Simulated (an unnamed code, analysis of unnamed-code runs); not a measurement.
# Moving an added hole between Fe sites in FeSO4 (Pnma)

Aim: the energy barrier that a trapped hole meets when it moves from one Fe atom to another one nearby in FeSO4 (Pnma). The model is a cell of 48 host atoms.

Method: plane-wave PAW DFT, PBEsol+U; relaxation of all atoms of a supercell at fixed charge in a uniform background; PAW set soft_1, in the unnamed code.

## Step 1: Starting point

The cell holds 48 atoms: 8 Fe, 8 S and 32 O. Cell: a = 8.316 Å, b = 9.992 Å, c = 11.064 Å, α = 46.2°, β = 60.1°, γ = 73.7°. It derives from FeSO4 (space group Pnma). Nearest the centre at fractional (0.250, 0.500, 0.750): O33 at 1.26 Å, O21 at 2.04 Å, S15 at 2.12 Å, O31 at 2.18 Å, S13 at 2.24 Å, O35 at 2.31 Å, O29 at 2.34 Å, Fe5 at 2.50 Å.

Hubbard terms: Fe d 4.0 eV. They were chosen, not fitted, to curb self-interaction in the shells named, the trial site's among them. The two sites are Fe8 and Fe5. The cell's shortest repeat is 8.3 Å. The host's moments were started antiferromagnetic in the unit cell, high spin; both sites carry the same spin direction.

## Step 2: The cell without the carrier

The neutral cell is relaxed first, from small random displacements, so that bond lengths and moments with the carrier can be set beside those of a relaxed cell without it.

Input file neutral.relax/input.yaml:

```yaml
crystal:
  lattice:
    - [2.6e-07, 6.77286251, 4.82609094]
    - [8.74934011, 3.3e-07, 4.82609094]
    - [8.74934037, 6.77286284, 0.0]
  atoms:
    - { symbol: Fe, position: [0.25, 0.25, 0.25], spin: 4.0 }
    - { symbol: Fe, position: [0.75, 0.75, 0.75], spin: 4.0 }
    - { symbol: Fe, position: [0.25, 0.75, 0.25], spin: 4.0 }
    - { symbol: Fe, position: [0.75, 0.25, 0.75], spin: 4.0 }
    - { symbol: Fe, position: [0.0, 0.5, 0.0], spin: -4.0 }
    - { symbol: Fe, position: [0.5, 0.0, 0.5], spin: -4.0 }
    - { symbol: Fe, position: [0.0, 0.0, 0.0], spin: -4.0 }
    - { symbol: Fe, position: [0.5, 0.5, 0.5], spin: -4.0 }
    - { symbol: S, position: [0.225006, 0.297902, 0.524994] }
    - { symbol: S, position: [0.725006, 0.797902, 0.024994] }
    - { symbol: S, position: [0.297902, 0.725006, 0.952098] }
    - { symbol: S, position: [0.797902, 0.225006, 0.452098] }
    - { symbol: S, position: [0.274994, 0.202098, 0.975006] }
    - { symbol: S, position: [0.774994, 0.702098, 0.475006] }
    - { symbol: S, position: [0.202098, 0.774994, 0.547902] }
    - { symbol: S, position: [0.702098, 0.274994, 0.047902] }
    - { symbol: O, position: [0.05077, 0.179684, 0.69923] }
    - { symbol: O, position: [0.55077, 0.679684, 0.19923] }
    - { symbol: O, position: [0.179684, 0.55077, 0.070316] }
    - { symbol: O, position: [0.679684, 0.05077, 0.570316] }
    - { symbol: O, position: [0.44923, 0.320316, 0.80077] }
    - { symbol: O, position: [0.94923, 0.820316, 0.30077] }
    - { symbol: O, position: [0.320316, 0.94923, 0.429684] }
    - { symbol: O, position: [0.820316, 0.44923, 0.929684] }
    - { symbol: O, position: [0.315699, 0.21619, 0.434301] }
    - { symbol: O, position: [0.815699, 0.71619, 0.934301] }
    - { symbol: O, position: [0.21619, 0.815699, 0.03381] }
    - { symbol: O, position: [0.71619, 0.315699, 0.53381] }
    - { symbol: O, position: [0.184301, 0.28381, 0.065699] }
    - { symbol: O, position: [0.684301, 0.78381, 0.565699] }
    - { symbol: O, position: [0.28381, 0.684301, 0.46619] }
    - { symbol: O, position: [0.78381, 0.184301, 0.96619] }
    - { symbol: O, position: [0.197852, 0.640766, 0.734198] }
    - { symbol: O, position: [0.697852, 0.140766, 0.234198] }
    - { symbol: O, position: [0.140766, 0.197852, 0.927184] }
    - { symbol: O, position: [0.640766, 0.697852, 0.427184] }
    - { symbol: O, position: [0.484198, 0.677184, 0.947852] }
    - { symbol: O, position: [0.984198, 0.177184, 0.447852] }
    - { symbol: O, position: [0.177184, 0.484198, 0.390766] }
    - { symbol: O, position: [0.677184, 0.984198, 0.890766] }
    - { symbol: O, position: [0.302148, 0.859234, 0.765802] }
    - { symbol: O, position: [0.802148, 0.359234, 0.265802] }
    - { symbol: O, position: [0.359234, 0.302148, 0.572816] }
    - { symbol: O, position: [0.859234, 0.802148, 0.072816] }
    - { symbol: O, position: [0.015802, 0.822816, 0.552148] }
    - { symbol: O, position: [0.515802, 0.322816, 0.052148] }
    - { symbol: O, position: [0.322816, 0.015802, 0.109234] }
    - { symbol: O, position: [0.822816, 0.515802, 0.609234] }
basis:
  ecutwfc: 420
  xc_grid: 2
hamiltonian:
  xc: pbesol
  hubbard:
    sites: [{ species: Fe, l: d, u_eff: 4.0 }]
    projectors: ortho-atomic
  pseudopotentials: { kind: paw, paw: { folder: soft_1 }, xc_functional: pbe }
kpoints:
  mp_grid: { grid: [1, 1, 1] }
magnetization:
  spin_polarized: true
  initial_magnetization: 0
  spin_locking: { lock_magnetization: hard }
scf:
  occupations: { method: fermi_dirac, width: 0.01 }
  max_iter: 120
  lower_state_search: "off"
output:
  forces: true
relax:
  f_tol: 0.02
  max_steps: 70
  random_displacement: { amplitude: 0.04, seed: 1766 }
checkpoint:
  write: "../neutral.relax.run"
  compress: false
  write_wavefunctions: true
  write_every: 100000
```

Run with:

```bash
> dft run input.yaml --threads 8 --pin off --max-ram 18841MiB --backend cpu --events-out ev --progress --plain --runs-dir out
```

Numbers of over 12 decimals in the logs are rounded to 6 here.

Log:

```text
[... repeated set-up lines and file paths are left out, and long positions are rounded to six places ...]
Engine: dft, aarch64-unknown-linux-gnu
Pseudopotentials: kind: paw
Pseudopotential: Fe, paw, valence charge 16, recommended cutoff 420 eV (normal), soft_1/Fe.paw
Pseudopotential: S, paw, valence charge 6, recommended cutoff 420 eV (normal), soft_1/S.paw
Pseudopotential: O, paw, valence charge 6, recommended cutoff 420 eV (normal), soft_1/O.paw
Functional definition: PBEsol
  exchange = pbesol_x
  correlation = pbesol_c
Crystal: 48 atoms, lattice volume = 571.970 Å³
Basis set: ecut = 420 eV, 11187 PW (Γ), exchange–correlation on 120×144×150 points (8 copies of the dense FFT grid, shifted against one another)
Bands: 232, of which v1, the nominal top of the filled ones, is band 184 counted from 1 (183 counted from 0)
Symmetry: 1 space group operations
k-points: 1
Non-local potential: Fe, projectors of the file, l = 0: 3, l = 1: 2, l = 2: 3, l = 3: 1
Non-local potential: S, projectors of the file, l = 0: 2, l = 1: 2, l = 2: 1
Non-local potential: O, projectors of the file, l = 0: 2, l = 1: 2, l = 2: 1
PAW form: soft (Blöchl's): semilocal exchange-correlation on the pseudo side does not see the compensation charge
PAW frozen core: Fe, regenerated for the run's functional, and the local potential with it (the file was generated under x = pbe(κ = 0.804, μ = 0.219515), c = pbe(β = 0.066725))
PAW frozen core: S, regenerated for the run's functional, and the local potential with it (the file was generated under x = pbe(κ = 0.804, μ = 0.219515), c = pbe(β = 0.066725))
[...]
[... 1 atom left out ...]
  atom  31  O     -0.00461032     0.00006027     0.00123735
  [... 1 atom left out ...]
  atom  33  O      0.00012774    -0.00384531     0.00185526
  [... 1 atom left out ...]
  atom  35  O      0.00143400     0.00259986     0.00058493
  atom  36  O      0.00082459     0.00155176     0.00214538
  [... 12 atoms left out ...]
  max |Σ_I F_I| component: 2.71e-5 eV/Å
--- Band table (eV) ---
  k-point 0 ↑: bands = ["-82.2238", "-82.2233", "-82.2229", "-82.2229", [... 224 left out ...] "14.3780", "14.5789", "14.5874", "14.6647"]
  k-point 0 ↓: bands = ["-82.2233", "-82.2233", "-82.2232", "-82.2232", [... 224 left out ...] "14.3784", "14.5788", "14.5874", "14.6648"]
Occupation matrices written to <dir>
--- Relaxed structure (5 steps of the walk, 5 accepted, 0 SCFs on fresh bases) ---
  F+E_penalty+E_count = -60590.21796644 eV   max|allowed force component| = 5.170e-3 eV/Å
  atoms:
    - { symbol: Fe, position: [0.250365, 0.249700, 0.250277] }
    - { symbol: Fe, position: [0.750222, 0.749708, 0.750518] }
    [... 2 atoms left out ...]
    - { symbol: Fe, position: [0.000350, 0.499673, 0.000394] }
    [... 2 atoms left out ...]
    - { symbol: Fe, position: [0.500408, 0.499887, 0.500131] }
    [... 4 atoms left out ...]
    - { symbol: S, position: [0.275292, 0.201380, 0.975272] }
    [... 1 atom left out ...]
    - { symbol: S, position: [0.201885, 0.774540, 0.548903] }
    [... 5 atoms left out ...]
    - { symbol: O, position: [0.449290, 0.320020, 0.801265] }
    [... 7 atoms left out ...]
    - { symbol: O, position: [0.184258, 0.282253, 0.066434] }
    [... 1 atom left out ...]
    - { symbol: O, position: [0.282770, 0.683553, 0.467847] }
    [... 1 atom left out ...]
    - { symbol: O, position: [0.197727, 0.640591, 0.735158] }
    [... 1 atom left out ...]
    - { symbol: O, position: [0.141388, 0.197181, 0.927109] }
    - { symbol: O, position: [0.641264, 0.697105, 0.427391] }
    [... 12 atoms left out ...]
[key lines of the parts left out:]
SCF converged after 5 iterations
Magnetization: 0.0000 μB (184.0000 up, 184.0000 down)
Free energy (F): -60590.217966 eV
Fermi energy:    7.487562 (↑ 7.487499, ↓ 7.487625) eV
```

Wall time 27 s (8 threads of Arm Neoverse V2, shared host); peak memory 1.2 GiB; 3.4 min of CPU time.

The largest displacement from an ideal site is 0.012 Å.

## Step 3: The hole on the first site

The nearest neighbour or neighbours of the site start displaced and the site's starting moment is changed by the carrier's spin, since a carrier doesn't trap itself in the undistorted lattice.

Input file A.relax/input.yaml:

```yaml
crystal:
  lattice:
    - [2.6e-07, 6.77286251, 4.82609094]
    - [8.74934011, 3.3e-07, 4.82609094]
    - [8.74934037, 6.77286284, 0.0]
  atoms:
    - { symbol: Fe, position: [0.250365, 0.2497, 0.250277], spin: 4.0 }
    - { symbol: Fe, position: [0.750222, 0.749708, 0.750518], spin: 4.0 }
    - { symbol: Fe, position: [0.25009, 0.749736, 0.250475], spin: 4.0 }
    - { symbol: Fe, position: [0.750265, 0.249833, 0.750235], spin: 4.0 }
    - { symbol: Fe, position: [0.00035, 0.499673, 0.000394], spin: -4.0 }
    - { symbol: Fe, position: [0.500331, -0.000273, 0.500356], spin: -4.0 }
    - { symbol: Fe, position: [0.000365, -0.000111, 0.000168], spin: -4.0 }
    - { symbol: Fe, position: [0.500408, 0.499887, 0.500131], spin: -5.0 }
    - { symbol: S, position: [0.225488, 0.298182, 0.525122] }
    - { symbol: S, position: [0.72547, 0.798151, 0.025299] }
    - { symbol: S, position: [0.298665, 0.724806, 0.952] }
    - { symbol: S, position: [0.798699, 0.224824, 0.45188] }
    - { symbol: S, position: [0.275292, 0.20138, 0.975272] }
    - { symbol: S, position: [0.77521, 0.701388, 0.475466] }
    - { symbol: S, position: [0.201885, 0.77454, 0.548903] }
    - { symbol: S, position: [0.70189, 0.274666, 0.04868] }
    - { symbol: O, position: [0.051466, 0.179605, 0.699121] }
    - { symbol: O, position: [0.549188, 0.671709, 0.212481] }
    - { symbol: O, position: [0.180098, 0.550777, 0.070568] }
    - { symbol: O, position: [0.679972, 0.050822, 0.570658] }
    - { symbol: O, position: [0.451532, 0.327931, 0.788097] }
    - { symbol: O, position: [0.949214, 0.820016, 0.301446] }
    - { symbol: O, position: [0.320503, 0.948552, 0.43026] }
    - { symbol: O, position: [0.820426, 0.44865, 0.930247] }
    - { symbol: O, position: [0.31649, 0.217152, 0.434107] }
    - { symbol: O, position: [0.816453, 0.717062, 0.93435] }
    - { symbol: O, position: [0.217616, 0.815864, 0.032976] }
    - { symbol: O, position: [0.707828, 0.324624, 0.531091] }
    - { symbol: O, position: [0.184258, 0.282253, 0.066434] }
    - { symbol: O, position: [0.684223, 0.78234, 0.566553] }
    - { symbol: O, position: [0.292814, 0.67496, 0.469468] }
    - { symbol: O, position: [0.783025, 0.183793, 0.967505] }
    - { symbol: O, position: [0.197727, 0.640591, 0.735158] }
    - { symbol: O, position: [0.697519, 0.140625, 0.235025] }
    - { symbol: O, position: [0.141388, 0.197181, 0.927109] }
    - { symbol: O, position: [0.634421, 0.687372, 0.430838] }
    - { symbol: O, position: [0.484945, 0.676659, 0.947795] }
    - { symbol: O, position: [0.985026, 0.176655, 0.447512] }
    - { symbol: O, position: [0.177409, 0.4845, 0.391191] }
    - { symbol: O, position: [0.677437, 0.984459, 0.891318] }
    - { symbol: O, position: [0.303017, 0.858678, 0.765668] }
    - { symbol: O, position: [0.802888, 0.358592, 0.265622] }
    - { symbol: O, position: [0.366249, 0.312236, 0.569755] }
    - { symbol: O, position: [0.859357, 0.802435, 0.073437] }
    - { symbol: O, position: [0.015527, 0.822641, 0.553338] }
    - { symbol: O, position: [0.515607, 0.322802, 0.052896] }
    - { symbol: O, position: [0.323445, 0.015044, 0.109072] }
    - { symbol: O, position: [0.823387, 0.515064, 0.609272] }
total_charge: 1
basis:
  ecutwfc: 420
  xc_grid: 2
hamiltonian:
  xc: pbesol
  hubbard:
    sites: [{ species: Fe, l: d, u_eff: 4.0 }]
    projectors: ortho-atomic
  pseudopotentials: { kind: paw, paw: { folder: soft_1 }, xc_functional: pbe }
kpoints:
  mp_grid: { grid: [1, 1, 1] }
magnetization:
  spin_polarized: true
  initial_magnetization: -1
  spin_locking: { lock_magnetization: hard }
scf:
  occupations: { method: fermi_dirac, width: 0.01 }
  max_iter: 120
  lower_state_search: "off"
output:
  forces: true
relax:
  f_tol: 0.015
  max_steps: 70
  escape_saddle: false
checkpoint:
  write: "../A.relax.run"
  compress: false
  write_wavefunctions: true
  write_every: 100000
```

Log:

```text
[...]
Crystal: 48 atoms, lattice volume = 571.970 Å³
Basis set: ecut = 420 eV, 11187 PW (Γ), exchange–correlation on 120×144×150 points (8 copies of the dense FFT grid, shifted against one another)
Bands: 232, of which v1, the nominal top of the filled ones, is band 184 counted from 1 (183 counted from 0)
Symmetry: 1 space group operations
[...]
k-points: 1
[...]
Starting moments: Σ|m| = 33 μB on 8 of 48 sites
[...]
SCF iter   1: F=—  HF=-60682.294006 eV  |F-HF|=—  |Δ(HF+E_count)|=         —  Δρ=2.73e-1 (↑2.62e-1 ↓2.73e-1)  dr2=1.32e3  dr2_m=1.30e2  M=-1.000 μB ∫|m|=7.260 μB  β_m=0.30  ethr=3.10e-3  ⟨swp⟩=6.0  Hψ=1973  notcnv=0  defer=30
[...]
SCF iter  31: F=-60595.697649 eV  HF=-60595.697651 eV  |F-HF|=1.57e-6  |Δ(HF+E_count)|=   2.35e-5  Δρ=2.17e-5 (↑2.17e-5 ↓1.77e-5)  dr2=3.49e-6  dr2_m=5.77e-7  M=-1.000 μB ∫|m|=32.046 μB  ethr=1.42e-9  ⟨swp⟩=5.0  Hψ=1654  notcnv=0
SCF 1 converged in 31 iterations: F = -60595.697649 eV  dr2 = 3.49e-6
[...]
relax step   1: F+E_penalty+E_count = -60595.69764948 eV  Δ(F+E_penalty+E_count) = +0.000e0 eV  max|allowed force component| = 1.574e0 eV/Å  Δτ_max = 0.0000 Å  (31 SCF iters, dr2 threshold 5.63e-6 eV, accepted)
[...]
relax step   2: F+E_penalty+E_count = -60595.95715313 eV  Δ(F+E_penalty+E_count) = -2.595e-1 eV  max|allowed force component| = 1.010e0 eV/Å  Δτ_max = 0.0272 Å  (5 SCF iters, dr2 threshold 1.00e-4 eV, accepted)
relax step   3: F+E_penalty+E_count = -60596.11681213 eV  Δ(F+E_penalty+E_count) = -1.597e-1 eV  max|allowed force component| = 1.645e-1 eV/Å  Δτ_max = 0.0381 Å  (9 SCF iters, dr2 threshold 6.37e-5 eV, accepted)
relax step   4: F+E_penalty+E_count = -60596.12091079 eV  Δ(F+E_penalty+E_count) = -4.099e-3 eV  max|allowed force component| = 5.565e-2 eV/Å  Δτ_max = 0.0108 Å  (11 SCF iters, dr2 threshold 1.69e-6 eV, accepted)
relax step   5: F+E_penalty+E_count = -60596.12236230 eV  Δ(F+E_penalty+E_count) = -1.452e-3 eV  max|allowed force component| = 3.550e-2 eV/Å  Δτ_max = 0.0062 Å  (15 SCF iters, accepted)
relax step   6: F+E_penalty+E_count = -60596.12307148 eV  Δ(F+E_penalty+E_count) = -7.092e-4 eV  max|allowed force component| = 2.460e-2 eV/Å  Δτ_max = 0.0069 Å  (11 SCF iters, accepted)
relax step   7: F+E_penalty+E_count = -60596.12323034 eV  Δ(F+E_penalty+E_count) = -1.589e-4 eV  max|allowed force component| = 9.598e-3 eV/Å  Δτ_max = 0.0028 Å  (6 SCF iters, dr2 threshold 2.46e-7 eV, accepted)
[...]
SCF iter   5: F=-60596.123231 eV  HF=-60596.123231 eV  |F-HF|=1.46e-8  |Δ(HF+E_count)|=   3.13e-7  Δρ=3.05e-6 (↑3.05e-6 ↓2.56e-6)  dr2=8.36e-8  dr2_m=1.25e-8  M=-1.000 μB ∫|m|=32.068 μB  ethr=2.70e-11  ⟨swp⟩=3.0  Hψ=1592  notcnv=0
SCF 8 converged in 5 iterations: F = -60596.123231 eV  dr2 = 8.36e-8
relax step   8: F+E_penalty+E_count = -60596.12323120 eV  Δ(F+E_penalty+E_count) = -8.572e-7 eV  max|allowed force component| = 9.547e-3 eV/Å  Δτ_max = 0.0000 Å  (5 SCF iters, accepted)
NSCF: frozen V_eff on 1 k-points
[...]
SCF converged after 5 iterations
Magnetization: -1.0000 μB (183.0000 up, 184.0000 down)
Absolute magnetization: 32.0800 μB (∫|ρ↑−ρ↓|, with the PAW one-centre terms)
[...]
Per-site moments (μB) at R_I (Å): [(3.385244, 0.828391), (3.385248, 0.828393), (3.385269, 0.831136), [... 45 left out ...]
Free energy (F): -60596.123231 eV
[...]
Internal energy: -60596.123231 eV  (E = F + TS)
E sigma→0 (E₀):  -60596.123231 eV
Fermi energy:    6.180560 (↑ 6.180541, ↓ 7.470373) eV
[...]
--- Forces (eV/Å), atoms counted from 1 ---
  atom   1  Fe     0.00074710     0.00105679    -0.00089114
  atom   2  Fe    -0.00083125    -0.00111082     0.00085804
  [... 2 atoms left out ...]
  atom   5  Fe    -0.00009552    -0.00007098    -0.00008071
  [... 2 atoms left out ...]
  atom   8  Fe     0.00028516     0.00035507    -0.00024150
  [... 4 atoms left out ...]
  atom  13  S     -0.00697136     0.00129587     0.00697933
  [... 1 atom left out ...]
  atom  15  S     -0.00388033    -0.00270988    -0.00624040
  [... 5 atoms left out ...]
  atom  21  O      0.00692327    -0.00269499    -0.00683462
  [... 7 atoms left out ...]
  atom  29  O      0.00099331    -0.00065525     0.00021531
  [... 1 atom left out ...]
  atom  31  O      0.00086590     0.00447984     0.00044483
  [... 1 atom left out ...]
  atom  33  O     -0.00179480     0.00197326    -0.00405265
  [... 1 atom left out ...]
  atom  35  O     -0.00021746     0.00227930    -0.00305051
  atom  36  O     -0.00111989     0.00655461     0.00954719
  [... 12 atoms left out ...]
  max |Σ_I F_I| component: 9.02e-7 eV/Å
--- Band table (eV) ---
[...]
Occupation matrices written to <dir>
--- Relaxed structure (8 steps of the walk, 8 accepted, 0 SCFs on fresh bases) ---
  F+E_penalty+E_count = -60596.12323120 eV   max|allowed force component| = 9.547e-3 eV/Å
  atoms:
    - { symbol: Fe, position: [0.249777, 0.255293, 0.247876] }
    - { symbol: Fe, position: [0.750865, 0.744178, 0.752795] }
    [... 2 atoms left out ...]
    - { symbol: Fe, position: [0.000341, 0.499743, 0.000325] }
    [... 2 atoms left out ...]
    - { symbol: Fe, position: [0.500348, 0.499787, 0.500251] }
    [... 4 atoms left out ...]
    - { symbol: S, position: [0.272547, 0.206480, 0.969781] }
    [... 1 atom left out ...]
    - { symbol: S, position: [0.203792, 0.772988, 0.549328] }
    [... 5 atoms left out ...]
    - { symbol: O, position: [0.445973, 0.328480, 0.788890] }
    [... 7 atoms left out ...]
    - { symbol: O, position: [0.188025, 0.287180, 0.060261] }
    [... 1 atom left out ...]
    - { symbol: O, position: [0.288873, 0.677661, 0.469258] }
    [... 1 atom left out ...]
    - { symbol: O, position: [0.199834, 0.640128, 0.734770] }
    [... 1 atom left out ...]
    - { symbol: O, position: [0.136272, 0.201889, 0.924751] }
    - { symbol: O, position: [0.640644, 0.684297, 0.433257] }
    [... 12 atoms left out ...]
```

It took 37 s on 8 threads; peak memory 1.2 GiB; 4.6 min of CPU time.

Relaxation path:

```tsv
step	energy less that of the first step (eV)	largest force component (eV/Å)
1	0.0000	1.5740
2	-0.2595	1.0099
3	-0.4192	0.1645
4	-0.4233	0.0556
5	-0.4247	0.0355
6	-0.4254	0.0246
7	-0.4256	0.0096
8	-0.4256	0.0095
```

The atoms that moved most (Å):

```tsv
atom	dx	dy	dz	length
O40	0.031	0.046	-0.053	0.077
O47	-0.029	-0.046	0.052	0.075
O38	0.068	-0.009	0.020	0.072
O45	-0.068	0.008	-0.019	0.071
O36	-0.006	0.059	0.015	0.061
O43	0.005	-0.058	-0.016	0.061
S10	0.004	0.056	-0.012	0.057
S13	-0.003	-0.056	0.011	0.057
```

The moves above count from the input, in which the site's nearest neighbours were already displaced; the distances below compare with the cell without the carrier.

Distances from Fe8 without and with the hole:

```tsv
atom	without (Å)	with (Å)
O36	2.02	1.94
O43	2.02	1.94
O28	2.16	2.09
O31	2.16	2.09
O18	2.29	2.18
O21	2.29	2.18
```

The largest changes of the moments are -0.49 μB on Fe8, -0.06 μB on O36 and -0.06 μB on O43. The largest part sits on the chosen site.

(Part 1 of 2 ends here.)

[Logs are printed without paths, hosts, clocks, repeated set-up lines and the standing remarks that a program may print on its own settings, such as how far it seeks lower states.]

[Hosts, paths, dates, database ids (printed as entryN), source tags and the programs' standing remarks are cut or masked in the printed files.]
